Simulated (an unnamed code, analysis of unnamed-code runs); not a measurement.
**Does V_As go to the (101) surface of Li3As?**

Question: does neutral V_As prefer the (101) surface of Li3As or the inside, and by how much? The same defect is put at one site in each of several layers from the top towards the middle of one slab. Model: a cell of 48 host atoms with 1 As taken out.

Method: plane-wave PAW DFT, PBE; a slab with vacuum, neutral defects, in the unnamed code.

Report form: the programs' logs are mostly left out.

### Step 1. The starting structure

The cell holds 47 atoms: 36 Li and 11 As. Cell: a = 8.683 Å, b = 8.879 Å, c = 23.000 Å, α = 90.0°, β = 90.0°, γ = 75.8°. It derives from Li3As (space group P6_3/mmc), repeated 2×1×1. Vacuum lies along c. Nearest the centre at fractional (0.585, 0.656, 0.608): Li7 at 2.62 Å, Li31 at 2.62 Å, Li40 at 2.64 Å, Li16 at 2.64 Å, Li36 at 2.66 Å, Li37 at 2.80 Å, Li41 at 2.89 Å, Li17 at 2.89 Å.

Structure file:

```xyz
47
Lattice="8.6829 0.0000 0.0000 2.1707 8.6099 0.0000 0.0000 0.0000 23.0000" Properties=species:S:1:pos:R:3
Li    2.1662    3.0483    9.3883
Li    2.1660    5.1925    7.4150
Li    4.3431    8.8560    7.6904
Li    4.3365    2.6519    5.5835
Li    4.3374    2.7260    8.0900
Li    4.3387    5.9979    9.0718
Li    4.3361    5.0173   12.6554
Li    4.3372    8.1261   10.3351
Li    4.3376    1.3123   10.8729
Li    2.1664    5.4348   10.6890
Li    2.1657    3.2184   12.1273
Li    2.1655    7.6989   12.2991
Li    2.1634    7.9372   15.5836
Li    4.3354    1.4723   13.6103
Li    2.1643    1.7906   14.9062
Li    4.3358    7.1409   13.9240
Li    4.3318    4.2759   15.2997
Li    2.1639    1.8748   17.4125
As    2.1666    2.7266    6.7945
As    2.1661    7.4927    9.0118
As    4.3366    3.8490   10.4806
As    2.1650    0.6791   12.5130
As    2.1651    5.6454   13.9843
As    4.3349    1.7939   16.2029
Li    6.5076    3.0595    9.3839
Li    6.5113    5.1999    7.4052
Li    8.6755    8.8600    7.6907
Li    8.6793    2.6542    5.5840
Li    8.6784    2.7156    8.0913
Li    8.6785    5.9982    9.0738
Li    8.6777    5.0154   12.6556
Li    8.6776    8.1269   10.3356
Li    8.6767    1.3102   10.8712
Li    6.5082    5.4376   10.6927
Li    6.5063    3.2174   12.1245
Li    6.5060    7.7016   12.3040
Li    6.5085    7.9366   15.5878
Li    8.6768    1.4723   13.6082
Li    6.5060    1.8000   14.9052
Li    8.6772    7.1403   13.9217
Li    8.6799    4.2757   15.2995
Li    6.5061    1.8690   17.4118
As    6.5078    2.7319    6.7921
As    6.5083    7.4922    9.0091
As    8.6785    3.8475   10.4803
As    6.5061    0.6791   12.5143
As    8.6767    1.7936   16.2019
```

The cell's shortest repeat is 8.7 Å.

### Step 2. The clean slab

The slab is cut stoichiometric, symmetric and without a dipole, at the in-plane lattice of the database's bulk structure, and all its atoms relax. Miller indices refer to pymatgen's conventional standard cell, whose axes can be ordered otherwise than in the space-group symbol.

Input file slab/input.yaml:

```yaml
crystal:
  lattice:
    - [4.341471, 0.0, 0.0]
    - [2.170736, 8.609921, 0.0]
    - [0.0, 0.0, 23.0]
  atoms:
    - { symbol: Li, position: [0.3151224, 0.3697552, 0.3897046] }
    - { symbol: Li, position: [0.1127959, 0.7744083, 0.3161743] }
    - { symbol: Li, position: [0.5143328, 0.9713344, 0.3409611] }
    - { symbol: Li, position: [0.780224, 0.4395521, 0.316451] }
    - { symbol: Li, position: [0.9135855, 0.1728291, 0.3649178] }
    - { symbol: Li, position: [0.6476943, 0.7046114, 0.3894279] }
    - { symbol: Li, position: [0.7197754, 0.5604491, 0.5367651] }
    - { symbol: Li, position: [0.5174489, 0.9651022, 0.4632349] }
    - { symbol: Li, position: [0.9189858, 0.1620283, 0.4880217] }
    - { symbol: Li, position: [0.184877, 0.630246, 0.4635116] }
    - { symbol: Li, position: [0.3182385, 0.363523, 0.5119783] }
    - { symbol: Li, position: [0.0523473, 0.8953053, 0.5364884] }
    - { symbol: Li, position: [0.1244285, 0.7511431, 0.6838257] }
    - { symbol: Li, position: [0.922102, 0.1557961, 0.6102954] }
    - { symbol: Li, position: [0.3236389, 0.3527222, 0.6350822] }
    - { symbol: Li, position: [0.58953, 0.8209399, 0.6105721] }
    - { symbol: Li, position: [0.7228915, 0.5542169, 0.6590389] }
    - { symbol: Li, position: [0.4570004, 0.0859992, 0.683549] }
    - { symbol: As, position: [0.378687, 0.2426259, 0.2916642] }
    - { symbol: As, position: [0.0492312, 0.9015375, 0.4142147] }
    - { symbol: As, position: [0.7833401, 0.4333199, 0.4387248] }
    - { symbol: As, position: [0.4538843, 0.0922315, 0.5612752] }
    - { symbol: As, position: [0.1879931, 0.6240138, 0.5857853] }
    - { symbol: As, position: [0.8585373, 0.2829254, 0.7083358] }
basis:
  ecutwfc: 420
  xc_grid: 2
hamiltonian:
  xc: pbe
kpoints:
  mp_grid: { grid: [4, 4, 1] }
scf:
  occupations: { method: fermi_dirac, width: 0.01 }
  max_iter: 100
relax:
  f_tol: 0.01
  max_steps: 100
  random_displacement: { amplitude: 0.03, seed: 7650 }
output:
  forces: true
  eigenvalues: true
```

The run is started by

```sh
dft run input.yaml --threads 4 --pin off --max-ram 18841MiB --backend cpu --events-out ev --progress --plain --runs-dir out
```

Run time: 6.8 min. Hardware: 4 threads of Arm Neoverse V2, shared host; peak memory 2.1 GiB; 27 min of CPU time.

The steps of the relaxation:

| step | energy less that of the first step (eV) | largest force component (eV/Å) |
| --- | --- | --- |
| 1 | 0.0000 | 0.8051 |
| 2 | -0.6079 | 0.2740 |
| 3 | -0.8805 | 0.2724 |
| 4 | -1.0977 | 0.2408 |
| 5 | -1.2991 | 0.2942 |
| 6 | -1.5376 | 0.3403 |
| 7 | -1.8309 | 0.3673 |
| 8 | -2.1426 | 0.3928 |
| 9 | -2.4878 | 0.4081 |
| 10 | -2.8359 | 0.3827 |
| 11 | -3.0864 | 0.2109 |
| 12 | -3.1974 | 0.1573 |
| 13 | -3.2557 | 0.0452 |
| 14 | -3.2714 | 0.0527 |
| 15 | -3.2819 | 0.0786 |
| 16 | -3.2840 | 0.0705 |
| 17 | -3.2851 | 0.0532 |
| 18 | -3.2872 | 0.0277 |
| 19 | -3.2886 | 0.0029 |
| 20 | -3.2886 | 0.0029 |
| 21 | -3.2887 | 0.0019 |

The atoms that moved most (Å, from the sites as typed, ahead of the random displacement, the mean shift of all atoms taken out):

| atom | dx | dy | dz | length |
| --- | --- | --- | --- | --- |
| Li4 | 0.000 | -1.120 | -1.695 | 2.032 |
| Li18 | 0.000 | 1.119 | 1.696 | 2.031 |
| Li2 | 0.000 | -1.462 | 0.130 | 1.468 |
| Li13 | 0.000 | 1.460 | -0.127 | 1.466 |
| Li5 | 0.000 | 1.238 | -0.302 | 1.274 |
| Li15 | 0.000 | -1.238 | 0.302 | 1.274 |
| As24 | 0.000 | -0.648 | -0.084 | 0.654 |
| As19 | 0.000 | 0.647 | 0.084 | 0.652 |

Final coordinates:

```xyz
24
Lattice="4.3415 0.0000 0.0000 2.1707 8.6099 0.0000 0.0000 0.0000 23.0000" Properties=species:S:1:pos:R:3
Li    2.1657    3.0607    9.3814
Li    2.1658    5.2057    7.3990
Li    4.3364    8.8625    7.6882
Li    4.3365    2.6646    5.5802
Li    4.3365    2.7266    8.0883
Li    4.3364    5.9978    9.0667
Li    4.3364    5.0125   12.6595
Li    4.3364    8.1259   10.3337
Li    4.3365    1.3122   10.8738
Li    2.1657    5.4379   10.6857
Li    2.1657    3.2160   12.1227
Li    2.1657    7.6972   12.3058
Li    2.1657    7.9277   15.5981
Li    4.3365    1.4619   13.6145
Li    2.1657    1.7997   14.9062
Li    4.3364    7.1400   13.9281
Li    4.3365    4.2729   15.3052
Li    2.1657    1.8594   17.4145
As    2.1657    2.7364    6.7899
As    2.1657    7.4945    9.0048
As    4.3365    3.8502   10.4796
As    2.1657    0.6770   12.5140
As    2.1657    5.6421   13.9899
As    4.3365    1.7881   16.2049
```

With the common shift taken out, atoms move by up to 2.03 Å from the bulk-cut sites, and by up to 1.70 Å along the normal.

On a dense mesh the slab's energy differs by 2 meV an atom, so the sampling is kept; the layers are compared at one sampling, where most of this error should cancel, which was not tested.

### Step 3. Does the supercell reconstruct?

The clean supercell is relaxed from displaced atoms, since a reconstruction that only the larger cell allows would otherwise be counted to the defect.

Input file pristine.relax/input.yaml:

```yaml
crystal:
  lattice:
    - [8.682942, 0.0, 0.0]
    - [2.170736, 8.609921, 0.0]
    - [0.0, 0.0, 23.0]
  atoms:
    - { symbol: Li, position: [0.16055067, 0.35548739, 0.40788892] }
    - { symbol: Li, position: [0.09827301, 0.60461307, 0.32169538] }
    - { symbol: Li, position: [0.24208344, 1.02933758, 0.33427086] }
    - { symbol: Li, position: [0.42205104, 0.3094858, 0.24261792] }
[... 38 atom lines left out ...]
    - { symbol: As, position: [0.66996817, 0.31781671, 0.29521248] }
    - { symbol: As, position: [0.53180718, 0.87044421, 0.39151141] }
    - { symbol: As, position: [0.88762606, 0.44718454, 0.45563299] }
    - { symbol: As, position: [0.72976444, 0.07862918, 0.54408883] }
    - { symbol: As, position: [0.58559631, 0.65529843, 0.60825854] }
    - { symbol: As, position: [0.94750276, 0.2076772, 0.70455919] }
basis:
  ecutwfc: 420
  xc_grid: 2
hamiltonian:
  xc: pbe
kpoints:
  mp_grid: { grid: [2, 4, 1] }
scf:
  occupations: { method: fermi_dirac, width: 0.01 }
  max_iter: 80
output:
  forces: true
relax:
  f_tol: 0.015
  max_steps: 80
  random_displacement: { amplitude: 0.05, seed: 7659 }
```

It took 2 min on 4 threads; peak memory 4.9 GiB; 7.6 min of CPU time.

Atoms end at most 0.02 Å from the small cell's positions, so the small cell's structure is at least a local minimum.

### Step 4. The defect, layer by layer

Each layer's defect is relaxed from random displacements. Layer 2 is shown in full.

Input file layer2_M1.relax/input.yaml:

```yaml
crystal:
  lattice:
    - [8.682942, 0.0, 0.0]
    - [2.170736, 8.609921, 0.0]
    - [0.0, 0.0, 23.0]
  atoms:
    - { symbol: Li, position: [0.16097113, 0.35404724, 0.4081888] }
    - { symbol: Li, position: [0.09868233, 0.60307949, 0.32239064] }
    - { symbol: Li, position: [0.24304661, 1.02857756, 0.33436612] }
    - { symbol: Li, position: [0.42243026, 0.30800666, 0.24276114] }
    - { symbol: Li, position: [0.42037601, 0.31661672, 0.35173697] }
    - { symbol: Li, position: [0.32552399, 0.69662572, 0.39442516] }
    - { symbol: Li, position: [0.35369513, 0.58273629, 0.55023567] }
    - { symbol: Li, position: [0.26355405, 0.94380176, 0.4493542] }
[... 35 atom lines left out ...]
    - { symbol: As, position: [0.53200206, 0.87018288, 0.39170208] }
    - { symbol: As, position: [0.88777087, 0.44686864, 0.45566548] }
    - { symbol: As, position: [0.72958117, 0.07887724, 0.54409935] }
    - { symbol: As, position: [0.94720505, 0.2083181, 0.70442948] }
basis:
  ecutwfc: 420
  xc_grid: 2
hamiltonian:
  xc: pbe
kpoints:
  mp_grid: { grid: [2, 4, 1] }
magnetization:
  spin_polarized: true
  initial_magnetization: 1
  spin_locking: { lock_magnetization: hard }
scf:
  occupations: { method: fermi_dirac, width: 0.01 }
  max_iter: 80
output:
  forces: true
relax:
  f_tol: 0.03
  max_steps: 90
  random_displacement: { amplitude: 0.05, seed: 7652 }
```

The job ended after 13 min (4 threads; peak memory 6.4 GiB).

The steps of the relaxation:

| step | energy less that of the first step (eV) | largest force component (eV/Å) |
| --- | --- | --- |
| 1 | 0.0000 | 0.4265 |
| 2 | -0.4108 | 0.1729 |
| 3 | -0.5424 | 0.1107 |
| 4 | -0.6206 | 0.0586 |
| 5 | -0.6429 | 0.0689 |
| 6 | -0.6503 | 0.0573 |
| 7 | -0.6550 | 0.0219 |
| 8 | -0.6550 | 0.0220 |

The atoms that moved most (Å, from the sites as typed, ahead of the random displacement):

| atom | dx | dy | dz | length |
| --- | --- | --- | --- | --- |
| Li37 | 0.398 | 0.294 | 0.625 | 0.798 |
| Li17 | -0.562 | 0.001 | 0.092 | 0.570 |
| Li41 | 0.495 | -0.041 | 0.143 | 0.517 |
| Li42 | 0.041 | 0.424 | -0.029 | 0.427 |
| Li13 | -0.328 | 0.009 | 0.216 | 0.393 |
| Li16 | -0.068 | 0.142 | 0.233 | 0.281 |
| As24 | -0.014 | 0.241 | 0.074 | 0.252 |
| Li35 | -0.009 | -0.142 | -0.208 | 0.252 |

The atoms nearest to the centre after the run:

| atom | distance (Å) |
| --- | --- |
| Li40 | 2.577 |
| Li7 | 2.595 |
| Li36 | 2.609 |
| Li31 | 2.641 |
| Li16 | 2.780 |
| Li35 | 3.300 |
| Li41 | 3.351 |
| Li17 | 3.368 |

All relaxations:

| layer | depth (Å) | moment (μB) | outcome | structures computed | largest displacement from the input (Å) | time |
| --- | --- | --- | --- | --- | --- | --- |
| 1 | 1.21 | 1 | timeout | 15 | - | 25 min |
| 2 | 3.43 | 1 | converged | 8 | 0.80 | 13 min |
| 3 | 4.90 | 1 | converged | 12 | 1.42 | 17 min |

The relaxation ends 14 meV an atom lower than the displaced start, with a largest force component of 0.022 eV/Å.

### Step 5. Energies and states

Single points on the relaxed structures give the energies, all at one sampling, and show where the defect's states lie.

Input file layer3_M1.point.pbe/input.yaml:

```yaml
crystal:
  lattice:
    - [8.682942, 0.0, 0.0]
    - [2.170736, 8.609921, 0.0]
    - [0.0, 0.0, 23.0]
  atoms:
    - { symbol: Li, position: [0.1613654, 0.36393236, 0.40813971] }
    - { symbol: Li, position: [0.09339216, 0.61013941, 0.32394502] }
[... 9 atom lines left out ...]
    - { symbol: Li, position: [0.05043436, 0.88534875, 0.52892818] }
[... 1 atom line left out ...]
    - { symbol: Li, position: [0.47737504, 0.16184569, 0.58952235] }
[... 17 atom lines left out ...]
    - { symbol: Li, position: [0.76150335, 0.960195, 0.46244691] }
[... 2 atom lines left out ...]
    - { symbol: Li, position: [0.66580599, 0.32682568, 0.51755279] }
[... 2 atom lines left out ...]
    - { symbol: Li, position: [0.93536182, 0.17629488, 0.58359729] }
[... 1 atom line left out ...]
    - { symbol: Li, position: [0.78726124, 0.84980687, 0.59861994] }
[... 6 atom lines left out ...]
    - { symbol: As, position: [0.93392367, 0.22987769, 0.69401464] }
basis:
  ecutwfc: 420
  xc_grid: 2
hamiltonian:
  xc: pbe
kpoints:
  mp_grid: { grid: [2, 4, 1] }
magnetization:
  spin_polarized: true
  initial_magnetization: 1
  spin_locking: { lock_magnetization: hard }
scf:
  occupations: { method: fermi_dirac, width: 0.01 }
  max_iter: 80
output:
  forces: true
  eigenvalues: true
  eigenstates: { localisation: true }
  populations: true
checkpoint:
  write: "../layer3_M1.point.pbe.run"
  compress: false
  write_wavefunctions: false
  write_every: 100000
```

Run time: 3.9 min. Hardware: 4 threads; peak memory 6.6 GiB; 15 min of CPU time.

From eigenstates.tsv, first k-point; energies on the run's zero. The participation number counts the atoms that a state is spread over, of 47; bands count from 0.

| spin | band | energy (eV) | occupation | participation | largest share on | share |
| --- | --- | --- | --- | --- | --- | --- |
| down | 130 | -0.644 | 1.00 | 15.6 | As43 | 0.16 |
| down | 131 | -0.600 | 1.00 | 12.0 | As44 | 0.19 |
| down | 132 | -0.528 | 1.00 | 13.3 | As46 | 0.18 |
| down | 133 | -0.347 | 1.00 | 7.1 | As47 | 0.26 |
| down | 134 | -0.246 | 1.00 | 16.7 | As43 | 0.14 |
| down | 135 | -0.006 | 1.00 | 20.7 | Li32 | 0.12 |
| down | 136 | 1.207 | 0.00 | 30.2 | Li42 | 0.07 |
| down | 137 | 1.286 | 0.00 | 30.3 | Li37 | 0.07 |
| down | 138 | 1.381 | 0.00 | 30.7 | Li26 | 0.07 |
| down | 139 | 1.411 | 0.00 | 27.0 | Li26 | 0.07 |
| down | 140 | 1.765 | 0.00 | 31.0 | Li35 | 0.06 |
| up | 131 | -0.608 | 1.00 | 12.3 | As44 | 0.19 |
| up | 132 | -0.534 | 1.00 | 13.4 | As46 | 0.18 |
| up | 133 | -0.353 | 1.00 | 6.9 | As47 | 0.27 |
| up | 134 | -0.252 | 1.00 | 16.0 | As43 | 0.15 |
| up | 135 | -0.082 | 1.00 | 22.5 | Li32 | 0.11 |
| up | 136 | 1.018 | 1.00 | 26.4 | Li13 | 0.08 |
| up | 137 | 1.175 | 0.01 | 30.6 | Li37 | 0.07 |
| up | 138 | 1.229 | 0.00 | 27.5 | Li26 | 0.09 |
| up | 139 | 1.274 | 0.00 | 30.0 | Li26 | 0.08 |
| up | 140 | 1.615 | 0.00 | 30.2 | Li35 | 0.07 |
| up | 141 | 1.874 | 0.00 | 29.5 | Li28 | 0.07 |

Under PBE, periodic cell with vacuum at the first k-point of a 2×4×1 Γ-centred mesh, the highest filled state is spin up, spread over 26 of 47 atoms, and the lowest empty one, 0.16 eV above it, is spin up, spread over 31 of 47 atoms.

Löwdin populations of the atoms near the centre, and their excess over far atoms of the same element, which can also hold differences between inequivalent host sites (the log counts sites from 0):

| atom | distance from the centre (Å) | electrons | excess |
| --- | --- | --- | --- |
| Li32 | 2.14 | 2.655 | 0.251 |
| Li35 | 2.22 | 2.566 | 0.163 |
| Li40 | 2.34 | 2.528 | 0.125 |
| Li38 | 2.35 | 2.532 | 0.128 |
| Li14 | 2.38 | 2.553 | 0.150 |
| Li12 | 2.91 | 2.468 | 0.065 |
| Li36 | 2.94 | 2.472 | 0.069 |
| Li9 | 3.09 | 2.464 | 0.061 |

The atoms' spheres hold 0.23 of the 1 μB, none over 0.02 μB.

Against the clean slab and As (grey arsenic (A7)):

| layer | depth (Å) | total moment (μB) | formation energy (eV) | against the deepest layer (eV) |
| --- | --- | --- | --- | --- |
| 2 | 3.43 | 1 | 3.33 | 0.09 |
| 3 | 4.90 | 1 | 3.24 | 0.00 |

### Step 6. What came out

```
highest less deepest of the layers obtained (PBE)                      : 0.09 eV
layer of the lowest energy (PBE), structures unlike, of those obtained : 3
```

**Reading.** Under PBE V_As is 0.09 eV higher in layer 2 than in layer 3, 4.9 Å down. No energy was obtained for layer 1, so the series is incomplete and doesn't tell where the defect goes. The clean slab's gap at this sampling is 1.13 eV. Not obtained: relaxation, layer 1 at 1 μB (time limit). Limits: neutral states alone; one site a layer, which need not be the same crystallographic site in every layer, at most four layers; one defect on one side of the slab, 8.7 Å from its images and with no dipole correction; the deepest layer of so thin a slab is not yet bulk, and the thickness was not varied; the in-plane lattice is the database's, not relaxed here; no adsorbates, no temperature.

[Logs are printed without paths, hosts, clocks, repeated set-up lines and the standing remarks that a program may print on its own settings, such as how far it seeks lower states.]

[Hosts, paths, dates, database ids (printed as entryN), source tags and the programs' standing remarks are cut or masked in the printed files.]

[Maps of the electrostatic potential energy from the unnamed code leave out the sawtooth potential of an applied field or a dipole correction, so their vacuum need not be flat.]
